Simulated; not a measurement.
**C (Fd-3m): N_i (void), q = 0**

Wanted: the geometry of N_i (void) at charge 0 in C (Fd-3m), and the states that it brings. We take a cell of 128 host atoms with 1 N put in.

Program: an electronic-structure code. Level of theory: plane-wave PAW DFT, PBEsol; relaxation and single points of a defect supercell. Results are calculated unless marked as measured.

### Step 1. The structure

The cell holds 129 atoms: 128 C and 1 N. Its edges and angles: a = 10.052 Å, b = 10.052 Å, c = 10.052 Å, α = 60.0°, β = 60.0°, γ = 60.0°. It derives from C (space group Fd-3m). Nearest the centre at fractional (0.188, 0.688, 0.688): N129 at 0.00 Å, C61 at 1.54 Å, C55 at 1.54 Å, C31 at 1.54 Å, C63 at 1.54 Å, C54 at 1.78 Å, C56 at 1.78 Å, C62 at 1.78 Å.

The host's dielectric constants go in as inputs: 5.87 for the electrons alone, 5.87 with the ions, from a response run on this crystal (DFPT, PBEsol) at that run's own cell.

The cell's shortest repeat is 10.1 Å.

Spin is on, and the cell's moment is fixed at 1 μB.

### Step 2. Relaxation, PBEsol

Each atom starts 0.05 Å or so off its site in a random direction: a symmetric start keeps its symmetry, and would miss off-centre moves and Jahn–Teller distortions. Forces are taken at one point at (¼, ¼, ¼). The electron count is odd, so at least one spin is unpaired; this run locks the moment at 1 μB.

File q0_M1.relax/input.yaml:

```yaml
crystal:
  lattice:
    - [0.0, 1.77688093, 1.77688093]
    - [1.77688093, 0.0, 1.77688093]
    - [1.77688093, 1.77688093, 0.0]
  atoms:
    - { symbol: C, position: [0.0, 0.0, 0.0] }
    - { symbol: C, position: [0.25, 0.25, 0.25] }
  supercell: [4, 4, 4]
  defects:
    - { interstitial: { symbol: "N", position: [0.1875, 0.6875, 0.6875] } }
basis:
  ecutwfc: 420
  xc_grid: 2
hamiltonian:
  xc: pbesol
  pseudopotentials: { kind: paw, paw: { folder: soft_1 }, xc_functional: pbe }
kpoints:
  mp_grid: { grid: [1, 1, 1], shift: [0.25, 0.25, 0.25] }
magnetization:
  spin_polarized: true
  initial_magnetization: 1
  spin_locking: { lock_magnetization: hard }
scf:
  occupations: { method: fixed }
  max_iter: 100
output:
  forces: true
  charged_corrections: { epsilon: 5.87, static_epsilon: 5.87 }
relax:
  f_tol: 0.02
  max_steps: 80
  random_displacement: { amplitude: 0.05, seed: 8237 }
checkpoint:
  write: "../q0_M1.relax.run"
  compress: false
  write_wavefunctions: true
  write_every: 100000
```

Run with:

```console
$ dft run input.yaml --threads 4 --pin off --max-ram 7536MiB --backend cpu --events-out ev --progress --plain --runs-dir out
```

Numbers of over 12 decimals in the logs are rounded to 6 here.

The program printed:

```text
[... repeated set-up lines and file paths are left out, and long positions are rounded to six places ...]
Engine: dft, aarch64-unknown-linux-gnu
Pseudopotentials: kind: paw
Pseudopotential: C, paw, valence charge 4, recommended cutoff 420 eV (normal), soft_1/C.paw
Pseudopotential: N, paw, valence charge 5, recommended cutoff 420 eV (normal), soft_1/N.paw
Functional definition: PBEsol
  exchange = pbesol_x
  correlation = pbesol_c
Crystal: 129 atoms, lattice volume = 718.100 Å³
Basis set: ecut = 420 eV, 14163 PW (Γ), exchange–correlation on 144×144×144 points (8 copies of the dense FFT grid, shifted against one another)
Bands: 388, of which v1, the nominal top of the filled ones, is band 259 counted from 1 (258 counted from 0)
Symmetry: 1 space group operations
k-points: 1
Non-local potential: C, projectors of the file, l = 0: 2, l = 1: 2, l = 2: 1
Non-local potential: N, projectors of the file, l = 0: 2, l = 1: 2, l = 2: 1
PAW form: soft (Blöchl's): semilocal exchange-correlation on the pseudo side does not see the compensation charge
PAW frozen core: C, regenerated for the run's functional, and the local potential with it (the file was generated under x = pbe(κ = 0.804, μ = 0.219515), c = pbe(β = 0.066725))
PAW frozen core: N, regenerated for the run's functional, and the local potential with it (the file was generated under x = pbe(κ = 0.804, μ = 0.219515), c = pbe(β = 0.066725))
PAW one-centre angular grid: C, 110 points (default); XC on 64 Gauss nodes
PAW one-centre angular grid: N, 110 points (default); XC on 64 Gauss nodes
Initial density: superposition of atomic densities (chi_scale 0.1, normalization cell, long waves kept (reshape's long-wave potential 0.20 eV rms))
Starting moments: Σ|m| = 1 μB on 129 of 129 sites
Initial wavefunctions: pseudopotential atomic-orbital guess
Functional: x = pbesol(κ = 0.804, μ = 0.123457), c = pbesol(β = 0.046)
SCF iter   1: F=—  HF=-31956.194214 eV  |F-HF|=—  |Δ(HF+E_count)|=         —  Δρ=7.10e-2 (↑7.08e-2 ↓7.10e-2)  dr2=1.03e2  dr2_m=2.14e-1  M=1.000 μB ∫|m|=1.002 μB  β_m=0.30  ethr=3.10e-3  ⟨swp⟩=5.0  Hψ=2632  notcnv=0  defer=242
preconditioner: auto → Resta (q_TF=auto, 2.583 Å⁻¹)  ε∞=4.3  [insulator: Δε(μ)=0.123 eV  Ē_g=17.231 eV  n_scr=180 (ndim 8)  ℏωp=31.5 eV  f_vac=0.000  ε∞_Penn≈4.3]
spin=Collinear: Resta preconditioning applied to the charge; magnetization (m = ρ↑ − ρ↓) channel mixes plain (no charge-response kernel on spin).
SCF iter   2: F=—  HF=-31937.709127 eV  |F-HF|=—  |Δ(HF+E_count)|=    1.85e1  Δρ=5.16e-2 (↑5.16e-2 ↓5.14e-2)  dr2=5.37e1  dr2_m=1.50e-1  M=1.000 μB ∫|m|=1.009 μB  β_m=0.65  ethr=3.10e-3  ⟨swp⟩=3.5  Hψ=1318  notcnv=0  defer=250
SCF iter   3: F=—  HF=-31917.331975 eV  |F-HF|=—  |Δ(HF+E_count)|=    2.04e1  Δρ=1.55e-2 (↑1.55e-2 ↓1.51e-2)  dr2=3.58e0  dr2_m=1.68e-2  M=1.000 μB ∫|m|=1.214 μB  β_m=0.59  ethr=3.10e-3  ⟨swp⟩=3.0  Hψ=1189  notcnv=0  defer=255
SCF iter   4: F=—  HF=-31917.099338 eV  |F-HF|=—  |Δ(HF+E_count)|=   2.33e-1  Δρ=5.47e-3 (↑5.37e-3 ↓5.47e-3)  dr2=4.65e-1  dr2_m=2.17e-3  M=1.000 μB ∫|m|=1.153 μB  β_m=0.55  ethr=6.93e-4  ⟨swp⟩=3.0  Hψ=1057  notcnv=0  defer=255
SCF iter   5: F=—  HF=-31917.091781 eV  |F-HF|=—  |Δ(HF+E_count)|=   7.56e-3  Δρ=4.05e-3 (↑3.41e-3 ↓4.05e-3)  dr2=1.25e-1  dr2_m=2.40e-2  M=1.000 μB ∫|m|=1.329 μB  β_m=0.78  ethr=9.00e-5  ⟨swp⟩=3.0  Hψ=806  notcnv=0  defer=255
SCF iter   6: F=—  HF=-31917.179670 eV  |F-HF|=—  |Δ(HF+E_count)|=   8.79e-2  Δρ=5.49e-3 (↑5.49e-3 ↓4.49e-3)  dr2=9.76e-2  dr2_m=1.13e-1  M=1.000 μB ∫|m|=1.867 μB  β_m=0.89  ethr=2.41e-5  ⟨swp⟩=3.0  Hψ=1054  notcnv=0  defer=255
SCF iter   7: F=—  HF=-31917.247163 eV  |F-HF|=—  |Δ(HF+E_count)|=   6.75e-2  Δρ=3.17e-3 (↑2.39e-3 ↓3.17e-3)  dr2=8.70e-2  dr2_m=1.16e-2  M=1.000 μB ∫|m|=1.978 μB  β_m=0.94  ethr=1.89e-5  ⟨swp⟩=3.5  Hψ=1059  notcnv=0  defer=255
SCF iter   8: F=—  HF=-31917.239998 eV  |F-HF|=—  |Δ(HF+E_count)|=   7.17e-3  Δρ=1.14e-3 (↑7.86e-4 ↓1.14e-3)  dr2=1.23e-2  dr2_m=6.97e-4  M=1.000 μB ∫|m|=1.995 μB  β_m=0.86  ethr=1.68e-5  ⟨swp⟩=3.0  Hψ=1054  notcnv=0  defer=255
SCF iter   9: F=—  HF=-31917.238188 eV  |F-HF|=—  |Δ(HF+E_count)|=   1.81e-3  Δρ=5.26e-4 (↑5.26e-4 ↓4.67e-4)  dr2=2.82e-3  dr2_m=4.54e-4  M=1.000 μB ∫|m|=1.986 μB  β_m=0.93  ethr=2.39e-6  ⟨swp⟩=2.0  Hψ=1048  notcnv=0  defer=255
SCF iter  10: F=—  HF=-31917.237133 eV  |F-HF|=—  |Δ(HF+E_count)|=   1.06e-3  Δρ=3.38e-4 (↑3.38e-4 ↓1.59e-4)  dr2=4.56e-4  dr2_m=2.14e-4  M=1.000 μB ∫|m|=1.982 μB  β_m=0.95  ethr=5.45e-7  ⟨swp⟩=2.5  Hψ=1298  notcnv=0  defer=255
SCF iter  11: F=—  HF=-31917.237213 eV  |F-HF|=—  |Δ(HF+E_count)|=   7.98e-5  Δρ=1.87e-4 (↑1.87e-4 ↓1.23e-4)  dr2=1.96e-4  dr2_m=5.88e-5  M=1.000 μB ∫|m|=1.980 μB  β_m=0.97  ethr=8.81e-8  ⟨swp⟩=2.5  Hψ=1181  notcnv=0  defer=255
SCF iter  12: F=—  HF=-31917.237264 eV  |F-HF|=—  |Δ(HF+E_count)|=   5.12e-5  Δρ=1.19e-4 (↑5.36e-5 ↓1.19e-4)  dr2=5.79e-5  dr2_m=3.24e-5  M=1.000 μB ∫|m|=1.982 μB  β_m=0.99  ethr=3.80e-8  ⟨swp⟩=3.0  Hψ=1054  notcnv=0  defer=255
SCF iter  13: F=—  HF=-31917.237318 eV  |F-HF|=—  |Δ(HF+E_count)|=   5.34e-5  Δρ=9.94e-5 (↑9.94e-5 ↓9.66e-5)  dr2=8.28e-5  dr2_m=3.90e-5  M=1.000 μB ∫|m|=1.982 μB  β_m=0.62  ethr=1.12e-8  ⟨swp⟩=3.0  Hψ=1060  notcnv=0  defer=255
SCF iter  14: F=—  HF=-31917.237392 eV  |F-HF|=—  |Δ(HF+E_count)|=   7.49e-5  Δρ=5.09e-5 (↑5.09e-5 ↓3.76e-5)  dr2=1.41e-5  dr2_m=8.46e-6  M=1.000 μB ∫|m|=1.986 μB  β_m=0.83  ethr=1.12e-8  ⟨swp⟩=3.0  Hψ=1062  notcnv=0  defer=255
SCF iter  15: F=—  HF=-31917.237411 eV  |F-HF|=—  |Δ(HF+E_count)|=   1.88e-5  Δρ=3.80e-5 (↑3.79e-5 ↓3.80e-5)  dr2=2.06e-6  dr2_m=8.71e-6  M=1.000 μB ∫|m|=1.986 μB  β_m=0.92  ethr=1.93e-9  ⟨swp⟩=5.0  Hψ=2180  notcnv=0
SCF iter  16: F=—  HF=-31917.237423 eV  |F-HF|=—  |Δ(HF+E_count)|=   1.21e-5  Δρ=3.59e-5 (↑2.36e-5 ↓3.59e-5)  dr2=3.72e-6  dr2_m=4.70e-6  M=1.000 μB ∫|m|=1.985 μB  β_m=0.96  ethr=3.98e-10  ⟨swp⟩=4.0  Hψ=1832  notcnv=0
SCF iter  17: F=—  HF=-31917.237433 eV  |F-HF|=—  |Δ(HF+E_count)|=   1.01e-5  Δρ=2.07e-5 (↑2.07e-5 ↓1.50e-5)  dr2=1.53e-6  dr2_m=1.78e-6  M=1.000 μB ∫|m|=1.984 μB  β_m=0.98  ethr=3.98e-10  ⟨swp⟩=4.0  Hψ=1832  notcnv=0
SCF iter  18: F=-31917.237438 eV  HF=-31917.237438 eV  |F-HF|=2.66e-7  |Δ(HF+E_count)|=   4.44e-6  Δρ=6.57e-6 (↑5.41e-6 ↓6.57e-6)  dr2=4.39e-7  dr2_m=1.24e-7  M=1.000 μB ∫|m|=1.984 μB  ethr=2.96e-10  ⟨swp⟩=4.0  Hψ=1832  notcnv=0
SCF 1 converged in 18 iterations: F = -31917.237438 eV  dr2 = 4.39e-7
  greatest PAW one-centre occupation: 0.906 electrons in one spin orbital (limit 2), on the N atom at site 128 (counted from 0), in its partial waves of l = 0
[...]
relax step   8: F+E_penalty+E_count = -31933.28182250 eV  Δ(F+E_penalty+E_count) = -2.619e0 eV  max|allowed force component| = 4.645e0 eV/Å  Δτ_max = 0.1951 Å  (7 SCF iters, dr2 threshold 1.00e-4 eV, accepted)
relax step   9: F+E_penalty+E_count = -31935.86317825 eV  Δ(F+E_penalty+E_count) = -2.581e0 eV  max|allowed force component| = 2.441e0 eV/Å  Δτ_max = 0.2000 Å  (7 SCF iters, dr2 threshold 1.00e-4 eV, accepted)
relax step  10: F+E_penalty+E_count = -31936.04008140 eV  Δ(F+E_penalty+E_count) = -1.769e-1 eV  max|allowed force component| = 5.559e0 eV/Å  Δτ_max = 0.1945 Å  (6 SCF iters, dr2 threshold 1.00e-4 eV, accepted)
relax step  11: F+E_penalty+E_count = -31936.74144568 eV  Δ(F+E_penalty+E_count) = -7.014e-1 eV  max|allowed force component| = 1.493e0 eV/Å  Δτ_max = 0.2000 Å  (7 SCF iters, dr2 threshold 1.00e-4 eV, accepted)
relax step  12: F+E_penalty+E_count = -31936.79263307 eV  Δ(F+E_penalty+E_count) = -5.119e-2 eV  max|allowed force component| = 1.047e0 eV/Å  Δτ_max = 0.2000 Å  (7 SCF iters, dr2 threshold 1.00e-4 eV, accepted)
relax step  13: F+E_penalty+E_count = -31936.84389280 eV  Δ(F+E_penalty+E_count) = -5.126e-2 eV  max|allowed force component| = 1.341e0 eV/Å  Δτ_max = 0.2000 Å  (6 SCF iters, dr2 threshold 7.91e-5 eV, accepted)
relax step  14: F+E_penalty+E_count = -31936.91802882 eV  Δ(F+E_penalty+E_count) = -7.414e-2 eV  max|allowed force component| = 3.936e-1 eV/Å  Δτ_max = 0.1321 Å  (6 SCF iters, dr2 threshold 1.00e-4 eV, accepted)
relax step  15: F+E_penalty+E_count = -31936.93221753 eV  Δ(F+E_penalty+E_count) = -1.419e-2 eV  max|allowed force component| = 2.227e-1 eV/Å  Δτ_max = 0.0671 Å  (6 SCF iters, dr2 threshold 1.33e-5 eV, accepted)
relax step  16: F+E_penalty+E_count = -31936.93361558 eV  Δ(F+E_penalty+E_count) = -1.398e-3 eV  max|allowed force component| = 1.619e-1 eV/Å  Δτ_max = 0.0225 Å  (6 SCF iters, dr2 threshold 4.27e-6 eV, accepted)
relax step  17: F+E_penalty+E_count = -31936.93441102 eV  Δ(F+E_penalty+E_count) = -7.954e-4 eV  max|allowed force component| = 7.067e-2 eV/Å  Δτ_max = 0.0123 Å  (5 SCF iters, dr2 threshold 8.39e-6 eV, accepted)
relax step  18: F+E_penalty+E_count = -31936.93467907 eV  Δ(F+E_penalty+E_count) = -2.680e-4 eV  max|allowed force component| = 6.948e-2 eV/Å  Δτ_max = 0.0029 Å  (5 SCF iters, dr2 threshold 9.51e-7 eV, accepted)
relax step  19: F+E_penalty+E_count = -31936.93438160 eV  Δ(F+E_penalty+E_count) = +2.975e-4 eV  max|allowed force component| = 1.746e-1 eV/Å  Δτ_max = 0.0032 Å  (5 SCF iters, dr2 threshold 9.20e-7 eV, rejected (line search))
SCF iter   1: F=—  HF=-31936.935449 eV  |F-HF|=—  |Δ(HF+E_count)|=         —  Δρ=1.06e-4 (↑1.06e-4 ↓9.67e-5)  dr2=1.07e-4  dr2_m=1.87e-5  M=1.000 μB ∫|m|=1.109 μB  β_m=0.30  ethr=3.12e-7  ⟨swp⟩=5.0  Hψ=1467  notcnv=0  defer=245
SCF iter   2: F=—  HF=-31936.935442 eV  |F-HF|=—  |Δ(HF+E_count)|=   7.27e-6  Δρ=7.38e-5 (↑7.38e-5 ↓6.74e-5)  dr2=4.70e-5  dr2_m=9.78e-6  M=1.000 μB ∫|m|=1.109 μB  β_m=0.61  ethr=2.06e-8  ⟨swp⟩=2.0  Hψ=887  notcnv=0  defer=243
SCF iter   3: F=—  HF=-31936.934720 eV  |F-HF|=—  |Δ(HF+E_count)|=   7.22e-4  Δρ=8.03e-6 (↑6.35e-6 ↓8.03e-6)  dr2=4.03e-7  dr2_m=1.56e-7  M=1.000 μB ∫|m|=1.109 μB  β_m=0.65  ethr=9.09e-9  ⟨swp⟩=3.0  Hψ=1052  notcnv=0  defer=243
iter 4 did not close the SCF: its close was put off for a magnetic moment that had not settled (scf_convergence_deferred on its scf_iter line)
SCF iter   4: F=-31936.934720 eV  HF=-31936.934720 eV  |F-HF|=3.48e-9  |Δ(HF+E_count)|=   3.39e-8  Δρ=2.32e-6 (↑1.61e-6 ↓2.32e-6)  dr2=3.70e-8  dr2_m=1.12e-8  M=1.000 μB ∫|m|=1.109 μB  β_m=0.79  ethr=1.93e-11  ⟨swp⟩=4.5  Hψ=2008  notcnv=0
SCF iter   5: F=-31936.934720 eV  HF=-31936.934720 eV  |F-HF|=9.02e-10  |Δ(HF+E_count)|=   6.29e-9  Δρ=3.65e-7 (↑3.65e-7 ↓3.47e-7)  dr2=2.13e-9  dr2_m=2.55e-10  M=1.000 μB ∫|m|=1.109 μB  ethr=7.15e-12  ⟨swp⟩=1.5  Hψ=1838  notcnv=0
SCF 20 converged in 5 iterations: F = -31936.934720 eV  dr2 = 2.13e-9
relax step  20: F+E_penalty+E_count = -31936.93472029 eV  Δ(F+E_penalty+E_count) = -4.122e-5 eV  max|allowed force component| = 1.314e-2 eV/Å  Δτ_max = 0.0016 Å  (5 SCF iters, accepted)
NSCF: frozen V_eff on 1 k-points
the band table was solved once a step of the walk had ended and its energy, with any forces and stress, was formed, with the checks that follow a solve (3471 applications of the Hamiltonian). They found nothing against the state; [...]
SCF converged after 5 iterations
Magnetization: 1.0000 μB (259.0000 up, 258.0000 down)
Absolute magnetization: 1.1112 μB (∫|ρ↑−ρ↓|, with the PAW one-centre terms)
Spin contamination: 0.0022 ħ² per cell (⟨S²⟩ above its minimum at these occupations)
Per-site moments (μB) at R_I (Å): [(1.8021078662468438e-5, 0.633250), (3.1500930375979274e-5, 0.632453), (-3.684127182503773e-5, 0.632453), [... 126 left out ...]
Free energy (F): -31936.934720 eV
Harris-Foulkes:  -31936.934720 eV  (|F-HF|=9.02e-10)
Internal energy: -31936.934720 eV  (E = F + TS)
E sigma→0 (E₀):  -31936.934720 eV
Fermi energy:    14.045281 (↑ 14.045281, ↓ 13.990832) eV
--- Per-component energies (eV) ---
  E_band       = 2352.823989
  E_kinetic    = 11710.206267
  E_local      = -7181.560203  (includes V_loc(G=0)·N_el)
  E_nonlocal   = 2983.332556
  E_hartree    = 1741.824918
  E_xc         = -6144.359950
  E_vxc        = -7614.980514  (∫ρ·V_xc dr)
  E_paw        = -12427.828731  (= ΣΔE_a)
  E_vpaw       = -1027.827177  (= ΣTr[D̂ρ^β])
  E_aug_tail   = 0.003560  (compensation charges beyond the density's cutoff)
  E_ewald      = -22621.282099
  E_core_change = 2.728961  (= ΣΔE_core)
  E_smearing   = -0.000000  (= −TS)
  E_closure    = -0.000000  (closes the sum)
  Σ components = -31936.934720   (vs F -31936.934720, Δ=0.00e0)
--- Forces (eV/Å), atoms counted from 1 ---
  atom   1  C      0.00096049     0.00019483    -0.00044354
  atom   2  C      0.00048216    -0.00028615     0.00021222
  [... 27 atoms left out ...]
  atom  30  C     -0.00253449     0.00151214    -0.00484487
  atom  31  C     -0.00505469     0.00059081     0.00497680
  atom  32  C      0.00148883     0.00347230    -0.00404791
  [... 21 atoms left out ...]
  atom  54  C     -0.00194543     0.00078890    -0.00659433
  atom  55  C     -0.00047099    -0.00461587     0.00854855
  atom  56  C      0.00286918     0.00098649    -0.00554438
  [... 4 atoms left out ...]
  atom  61  C      0.00720552     0.00189535    -0.00017357
  atom  62  C     -0.00167043     0.00475065     0.01247497
  atom  63  C      0.00890788     0.00539068     0.00627848
  [... 65 atoms left out ...]
  atom 129  N     -0.00496752    -0.01074295    -0.01012400
  max |Σ_I F_I| component: 1.37e-5 eV/Å
--- Band table (eV) ---
  k-point 0 ↑: bands = ["-8.6473", "-7.7470", "-7.0460", "-6.5513", [... 380 left out ...] "24.5659", "24.5881", "24.6116", "24.6132"]
  k-point 0 ↓: bands = ["-8.3876", "-7.6494", "-7.0230", "-6.5433", [... 380 left out ...] "24.5723", "24.5928", "24.6200", "24.6224"]
--- Relaxed structure (20 steps of the walk, 19 accepted, 0 SCFs on fresh bases) ---
  F+E_penalty+E_count = -31936.93472029 eV   max|allowed force component| = 1.314e-2 eV/Å
  atoms:
    - { symbol: C, position: [-0.000444, -0.000571, 0.000987] }
    - { symbol: C, position: [0.062084, 0.062172, 0.063171] }
    [... 27 atoms left out ...]
    - { symbol: C, position: [0.049995, 0.809996, 0.556952] }
    - { symbol: C, position: [0.001666, 0.749034, 0.747725] }
    - { symbol: C, position: [0.064657, 0.813221, 0.814248] }
    [... 21 atoms left out ...]
    - { symbol: C, position: [0.310401, 0.549557, 0.556949] }
    - { symbol: C, position: [0.249448, 0.501217, 0.747741] }
    - { symbol: C, position: [0.313640, 0.564228, 0.814260] }
    [... 4 atoms left out ...]
    - { symbol: C, position: [0.235452, 0.735014, 0.478930] }
    - { symbol: C, position: [0.327564, 0.827188, 0.579975] }
    - { symbol: C, position: [0.255122, 0.754703, 0.766081] }
    [... 65 atoms left out ...]
    - { symbol: N, position: [0.252168, 0.751564, 0.586214] }
```

It took 13 min on 4 threads of Arm Neoverse V1, shared host; peak memory 3.3 GiB; 49 min of CPU time.

Relaxation path:

```
step  energy less that of the first step (eV)  largest force component (eV/Å)
   1                                   0.0000                          7.4508
   2                                  -7.9334                          4.3282
   3                                  -9.9905                          1.3039
   4                                 -10.1071                          1.7989
   5                                 -10.3490                          3.5318
   6                                 -11.2032                          6.8688
   7                                 -13.4251                          7.2436
   8                                 -16.0444                          4.6445
   9                                 -18.6257                          2.4410
  10                                 -18.8026                          5.5587
  11                                 -19.5040                          1.4931
  12                                 -19.5552                          1.0470
  13                                 -19.6065                          1.3410
  14                                 -19.6806                          0.3936
  15                                 -19.6948                          0.2227
  16                                 -19.6962                          0.1619
  17                                 -19.6970                          0.0707
  18                                 -19.6972                          0.0695
  19                                 -19.6969                          0.1746
  20                                 -19.6973                          0.0131
```

Relaxation step 19 was tried and not accepted.

The atoms that moved most (Å, from the sites as typed, ahead of the random displacement, the mean shift of all atoms taken out):

```
atom      dx      dy      dz  length
N129  -0.262  -0.261   0.916   0.987
 C61  -0.254  -0.254  -0.209   0.415
 C62   0.231   0.231   0.212   0.390
 C63   0.150   0.150   0.071   0.224
 C54  -0.129  -0.055  -0.106   0.176
 C30  -0.055  -0.129  -0.106   0.175
 C64   0.098   0.098   0.024   0.141
 C53  -0.073  -0.025  -0.076   0.109
```

The largest force component ends at 0.0131 eV/Å, within the tolerance of 0.02 eV/Å. The energy fell by 19.70 eV, counted from the randomly displaced start.

Neighbours of N129 at the end:

```
atom  distance (Å)
 C61         1.268
 C62         1.279
 C63         1.839
 C54         1.946
 C30         1.947
 C55         2.215
 C31         2.216
 C93         2.260
 C37         2.261
 C56         2.262
 C32         2.263
```

Among the bonds that opened: C62–C61 1.54 to 2.34 Å.

Among the atoms that came to bonding distance: C62–N129 1.28 Å (from 1.78).

(Part 1 of 2 ends here.)

[Logs are printed without paths, hosts, clocks, repeated set-up lines and the standing remarks that a program may print on its own settings, such as how far it seeks lower states.]

[Hosts, paths, dates, database ids (printed as entryN), source tags and the programs' standing remarks are cut or masked in the printed files.]

[A defect's name tells the site on which it was built; relaxed atoms can leave that site.]

[For some hosts the program warned that the k-mesh of the response run may be too coarse for force constants and the static dielectric constant; such warnings are not shown here.]
